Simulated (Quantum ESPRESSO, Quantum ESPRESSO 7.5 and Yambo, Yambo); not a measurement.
## MgF2 (Sellaite): bands and cutoff in G0W0 with Yambo

Aim: raise bands and screening cutoff together for MgF2 (Sellaite) and follow gap.

Main program and level: Quantum ESPRESSO 7.5 and Yambo 5.3.0; PBE and many-body steps on it, plane waves.

### Step 1. Set-up

The structure is tetragonal, space group P4_2/mnm (No. 136). Conventional cell: a = 4.625 Å, b = 4.625 Å, c = 3.052 Å, α = 90.00°, β = 90.00°, γ = 90.00°. Nearest to Mg lie 6 F at 1.98 to 2.00 Å. F has 3 Mg at 1.98 to 2.00 Å nearest. Farther neighbours and most contacts between anions are not listed.

The cell and positions come from the Crystallography Open Database and are kept as given unless a step says otherwise.

### Step 2. Empty states on the mesh, 4×4×4 mesh, 296 bands

This step: Quantum ESPRESSO 7.5; DFT, PBE, plane waves, norm-conserving pseudopotentials.

The sums over transitions need many empty states on a uniform mesh; this step solves for them.

pw.in reads:

```
&control
  calculation = 'nscf'
  prefix = 'x'
  outdir = 'o'
  pseudo_dir = 'pseudo'
/
&system
  ibrav = 0
  nat = 6
  ntyp = 2
  ecutwfc = 76.0
  nbnd = 296
  force_symmorphic = .true.
/
&electrons
  conv_thr = 1e-9
  electron_maxstep = 80
  diago_full_acc = .true.
  diago_thr_init = 5e-6
/
ATOMIC_SPECIES
  Mg 24.305 Mg.upf
  F 18.998 F.upf
CELL_PARAMETERS angstrom
  4.6250000000 0.0000000000 0.0000000000
  0.0000000000 4.6250000000 0.0000000000
  0.0000000000 0.0000000000 3.0520000000
ATOMIC_POSITIONS crystal
  Mg 0.0000000000 0.0000000000 0.0000000000
  Mg 0.5000000000 0.5000000000 0.5000000000
  F 0.3030000000 0.3030000000 0.0000000000
  F 0.1970000000 0.8030000000 0.5000000000
  F 0.6970000000 0.6970000000 0.0000000000
  F 0.8030000000 0.1970000000 0.5000000000
K_POINTS automatic
  4 4 4 0 0 0
```

The run is started by

```sh
$ OMP_NUM_THREADS=1 mpirun -n 4 pw.x -nk 4 -in pw.in > pw.out
```

The program printed:

```text
Program PWSCF v.7.5 starts

     This program is part of the open-source Quantum ESPRESSO suite
     for quantum simulation of materials; please cite
         "P. Giannozzi et al., J. Phys.:Condens. Matter 21 395502 (2009);
         "P. Giannozzi et al., J. Phys.:Condens. Matter 29 465901 (2017);
         "P. Giannozzi et al., J. Chem. Phys. 152 154105 (2020);
     in publications or presentations arising from this work. More details at

     Atomic positions and unit cell read from directory:
     o/x.save/

     Message from routine setup:
[...]
k = 0.0000 0.0000-0.7577 (  4944 PWs)   bands (ev):

[...]
[... 25 further rows ...]
   141.4233 141.4233 141.5998 141.5998 142.2993 142.2993 143.8337 143.8337
   144.2195 144.2195 144.5381 144.5381 145.2051 145.2051 146.7279 146.7279

          k = 0.0000 0.2500 0.0000 (  4916 PWs)   bands (ev):

     [... further k-points ...]

     highest occupied, lowest unoccupied level (ev):     2.4127    9.5641

     XML data file, pseudopotentials, collected wavefunctions

=------------------------------------------------------------------------------=
   JOB DONE.
=------------------------------------------------------------------------------=
```

Wall time 1.7 min (4 MPI ranks of Arm Neoverse V1, shared host); peak memory 0.72 GiB.

Numbers from this step:

```yaml
gap: 7.151 eV
k_of_the_valence_top: 0, 0, 0
k_of_the_conduction_bottom: 0, 0, 0
least_direct_gap: 7.151 eV
k_points_computed: 21
lowest_point_of_the_top_converged_band_above_the_valence_top: 143.5006 eV
```

On this mesh the gap is 7.151 eV.

The density comes from a self-consistent run that is not shown.

### Step 3. Conversion and set-up

This step: Yambo 5.3.0; conversion and set-up on PBE, plane waves, norm-conserving pseudopotentials.

The states are converted to the many-body program's format and the q mesh is built.

The run is started by

```sh
$ (cd o/x.save; p2y > p2y.log; mv SAVE ../..); yambo > setup.log
```

The program printed:

```text
 Yambo, version 5.3.0

 [02] CORE Variables Setup
 =========================

  [02.01] Unit cells
  ==================

  Cell kind             :  Unknown
  Atoms in the cell     :  Mg  F
  number of Mg atoms    :  2
  number of F  atoms    :   4

  List of atomic masses
  Mass of Mg    :  24.30500
  Mass of F     :  18.99800

  List of atomic coordinates    : [cc]
  Mg1       :  0.000000  0.000000  0.000000  order 1
  Mg2       :  4.369992  4.369992  2.883722  order 2
  F1       :  2.648215  2.648215  0.000000  order 3
  F2       :  1.721777  7.018207  2.883722  order 4
[...]
K/Q-points units:
 rlu = crystal or reduced units; cc = cartesian coordinates; iku = interal k-units

 Q [ 1]         [rlu]:  0.000000  0.000000  0.000000
 Q [ 2]         [rlu]:  0.000000  0.000000  0.250000
 Q [ 3]         [rlu]:  0.000000  0.000000 -0.500000
[...]
Q [ 8]         [rlu]:  0.000000 -0.500000  0.250000
 Q [ 9]         [rlu]:  0.000000 -0.500000 -0.500000
 Q [10]         [rlu]:  0.250000  0.250000  0.000000
     [... 9 further rows ...]
 Q [20]         [rlu]: -0.250000  0.250000 -0.250000
 Q [21]         [rlu]: -0.250000  0.250000  0.500000

  [03.01] X indexes
  =================

   [03.01.01] Sigma indexes
   ========================

 [06] Game Over & Game summary
```

### Step 4. 58 bands, 68 eV

G0W0 replaces the xc potential by the self-energy, built once from these orbitals. Only a window of levels is corrected, while the sums run over the empty bands that the input names.

This step: G0W0 on PBE, plane waves, norm-conserving pseudopotentials.

gw1.in reads:

```
HF_and_locXC
gw0
dyson
ppa
em1d
rim_cut
RandQpts= 1000000
RandGvec= 1 RL
EXXRLvcs= 76 Ry
VXCRLvcs= 304 Ry
Chimod= "HARTREE"
% BndsRnXp
 1 | 58 |
%
NGsBlkXp= 5 Ry
% LongDrXp
 1 | 1 | 1 |
%
% GbndRnge
 1 | 58 |
%
DysSolver= "n"
ExtendOut
PPAPntXp= 27.21138 eV
% QPkrange
 1 | 1 | 23 | 26 |
%
```

The run is started by

```sh
$ OMP_NUM_THREADS=1 mpirun -n 4 yambo -F gw1.in -J gw1 -C gw1 > gw1.log
```

The program printed:

```text
 Yambo, version 5.3.0

 [02] CORE Variables Setup
 =========================

  [... cell, symmetries and grids as in the set-up ...]

  [02.05] Energies & Occupations
  ==============================

  [X] === General ===
  [X] Electronic Temperature                        :  0.000000  0.000000 [eV K]
  [X] Bosonic    Temperature                        :  0.000000  0.000000 [eV K]
  [X] Finite Temperature mode                       : no
  [X] El. density                                   :  0.73525E+24 [cm-3]
  [X] Fermi Level                                   :  2.412668 [eV]

  [X] === Gaps and Widths ===
  [X] Conduction Band Min                           :  7.151464 [eV]
  [X] Valence Band Max                              :  0.000000 [eV]
  [X] Filled Bands                                  :  24
  [X] Empty Bands                                   :   25  296
  [X] Direct Gap                                    :  7.151464 [eV]
  [X] Direct Gap localized at k                     :  1
  [X] Indirect Gap                                  :  7.151464 [eV]
  [X] Indirect Gap between kpts                     :  1  1
  [X] Last valence band width                       :  0.845480 [eV]
  [X] 1st conduction band width                     :  6.210616 [eV]

 [03] Transferred momenta grid and indexing
 ==========================================

 IBZ Q-points                                      :  21
 BZ  Q-points                                      :   64

 K/Q-points units:
 rlu = crystal or reduced units; cc = cartesian coordinates; iku = interal k-units

 Q [ 1]         [rlu]:  0.000000  0.000000  0.000000
 Q [ 2]         [rlu]:  0.000000  0.000000  0.250000
 Q [ 3]         [rlu]:  0.000000  0.000000 -0.500000
 Q [ 4]         [rlu]:  0.000000  0.250000  0.000000
 Q [ 5]         [rlu]:  0.000000  0.250000  0.250000
 Q [ 6]         [rlu]:  0.000000  0.250000 -0.500000
 Q [ 7]         [rlu]:  0.000000 -0.500000  0.000000
 Q [ 8]         [rlu]:  0.000000 -0.500000  0.250000
 Q [ 9]         [rlu]:  0.000000 -0.500000 -0.500000
 Q [10]         [rlu]:  0.250000  0.250000  0.000000
     [... 9 further rows ...]
 Q [20]         [rlu]: -0.250000  0.250000 -0.250000
 Q [21]         [rlu]: -0.250000  0.250000  0.500000

 [04] Coloumb potential Random Integration (RIM)
 ===============================================

  [04.01] RIM initialization
  ==========================

  * Diagonal components only detected *

  8 x (sBL volume)        :  0.070379 [a.u.]
  sBZ random points       :  1000000
  Points outside the sBZ  :   7992674
  RL volume               :  0.563034 [a.u.]
  Integrated volume       :  0.563551 [a.u.]

  [04.02] RIM integrals
  =====================

  Gamma point sphere radius             :  0.074891 [a.u.]
  Points outside the sphere             :   799783
  [Int_sBZ(q=0) 1/q^2]*(Vol_sBZ)^(-1/3) =:  7.529500
                                 should be <:  7.795600

  Summary of Coulomb integrals for non-metallic bands |Q|[au] RIM/Bare

  Q [1] 0.100000E-4 0.965865 * Q [4] 0.179725 0.947720
  Q [19] 0.254170 0.992136 * Q [10] 0.254170 0.991286
  Q [2] 0.272356 1.183800 * Q [5] 0.326311 1.093617
  Q [7] 0.359451 0.991474 * Q [11] 0.372532 1.055043
  Q [20] 0.372532 1.055038 * Q [13] 0.401878 0.995020
  Q [8] 0.450979 1.022924 * Q [14] 0.485473 1.016991
  Q [16] 0.508340 0.998172 * Q [3] 0.544711 1.045632
  Q [6] 0.573595 1.037236 * Q [17] 0.576704 1.008570
  Q [12] 0.601093 1.030719 * Q [21] 0.601093 1.031385
  Q [9] 0.652622 1.022178 * Q [15] 0.676917 1.019030
  Q [18] 0.745064 1.013318

 [WARNING] [Xp] User bands 1-58 break level degeneracy

 [05] Dipoles
 ============

  [05.01] Setup: observables and procedures
  =========================================

  [WARNING] [x,Vnl] slows the Dipoles computation. To neglect it rename the ns.kb_pp file

 [06] Dynamic Dielectric Matrix (PPA)
 ====================================

 [WR./gw1//ndb.pp]---------------------------------------------------------------
  Brillouin Zone Q/K grids (IBZ/BZ)                :   21   64   21   64
  RL vectors                                       :   6217 [WF]
  Coulomb cutoff potential                         : none
  Electronic Temperature                           :  0.000000 [K]
  Bosonic    Temperature                           :  0.000000 [K]
  PPA    diel. fun.  energies                      : Perdew, Burke & Ernzerhof(X)+Perdew, Burke & Ernzerhof(C)
  wavefunctions                                    : Perdew, Burke & Ernzerhof(X)+Perdew, Burke & Ernzerhof(C)
  Global Gauge                                     : length
  X matrix size                                    :   81
  X band range                                     :    1   58
  X e/h energy range                               : -1.000000 -1.000000 [eV]
  X Time ordering                                  : R
  X Hxc Kernel                                     : HARTREE
  X Drude frequency                                :  0.000000  0.000000
  X poles                                          :  100.0000 [o/o]
  RL vectors in the sum                            :   6217
  [r,Vnl] included                                 : yes
  Field direction                                  :  0.577350E-5  0.577350E-5  0.577350E-5
  BZ energy Double Grid                            : no
  BZ energy DbGd points                            : 0
  BZ Q point size factor                           : -1.000000
  X Optical Averaged directions                    : none

 [07] Local Exchange-Correlation + Non-Local Fock
 ================================================

 [VXC] Plane waves :   39381
 [EXS] Plane waves :   4937

 QP @ state[ 1 ] K range:  1  1
 QP @ state[ 1 ] b range:  23  26

 [xc] Functional : Perdew, Burke & Ernzerhof(X)+Perdew, Burke & Ernzerhof(C)
 [xc] LIBXC used to calculate xc functional
  PP Number of Atomic Species                      :  2
  NLCC RL compoments                               :   39381
  PP Number of Atomic Species                      :  2
  NLCC RL compoments                               :   39381

 [xc] E_xc :  -34.71706 [Ha]
      E_xc :  -69.43412 [Ry]

  Local XC kind (lXC) : Perdew, Burke & Ernzerhof(X)+Perdew, Burke & Ernzerhof(C)
  Non-Local XC kind (nlXC) : Hartree-Fock

  Corrections @ K [1] :  [eV]
 <23|nlXC|23> = -30.85452  0.13561E-16 <23|lXC|23> = -23.17976  0.000000
 <24|nlXC|24> = -31.03067  0.84255E-18 <24|lXC|24> = -23.22993  0.000000
 <25|nlXC|25> = -6.598233  0.18208E-18 <25|lXC|25> = -11.04286  0.000000
 <26|nlXC|26> = -5.042689  0.24037E-18 <26|lXC|26> = -10.20882 -0.18882E-15

 [08] Dyson equation: Newton solver
 ==================================

  [08.01] G0W0 (W PPA)
  ====================

  [  GW  ] Bands range     :    1   58
  [GW/PPA] G damping       :  0.100000 [eV]

  QP @ state[ 1 ] K range:  1  1
  QP @ state[ 1 ] b range:  23  26

   Sc/G bands                                       :    1   58
   Sc/G damping                                     :  0.100000 ev
   Sc bands terminator                              : no
   Sx RL components                                 :   4937

   QP @ state[ 1 ] K range                          :  1  1
   QP @ state[ 1 ] b range                          :  23  26
   GF energies kind                                 : Perdew, Burke & Ernzerhof(X)+Perdew, Burke & Ernzerhof(C)
   GF WF`s kind                                     : Perdew, Burke & Ernzerhof(X)+Perdew, Burke & Ernzerhof(C)
   Xs energies kind                                 : Perdew, Burke & Ernzerhof(X)+Perdew, Burke & Ernzerhof(C)
   Xs WF`s kind                                     : Perdew, Burke & Ernzerhof(X)+Perdew, Burke & Ernzerhof(C)

 [11] Game Over & Game summary
```

This step gave:

| Quantity | Value |
| --- | --- |
| G0W0 gap on the points computed | 11.63 eV |
| starting gap on the mesh | 7.151 eV |
| k of the valence top | 0, 0, 0 |
| k of the conduction bottom | 0, 0, 0 |
| least direct G0W0 gap on the computed points | 11.63 eV |
| Z at the valence top | 0.8403 |
| Z at the conduction bottom | 0.9033 |

The gap on the mesh goes from 7.15 eV to 11.63 eV, a correction of +4.48 eV.

(Part 1 of 2 ends here.)

[Paths, hosts, dates, memory and timing lines, banners, echoed tables and standing remarks are left out of the program output.]

[Logs are printed without paths, hosts, clocks, repeated set-up lines and the standing remarks that a program may print on its own settings, such as how far it seeks lower states.]

[Runs of the session that timed out or met a known fault of the program may be left out.]

[Hosts, paths, dates, database ids (printed as entryN), source tags and the programs' standing remarks are cut or masked in the printed files.]
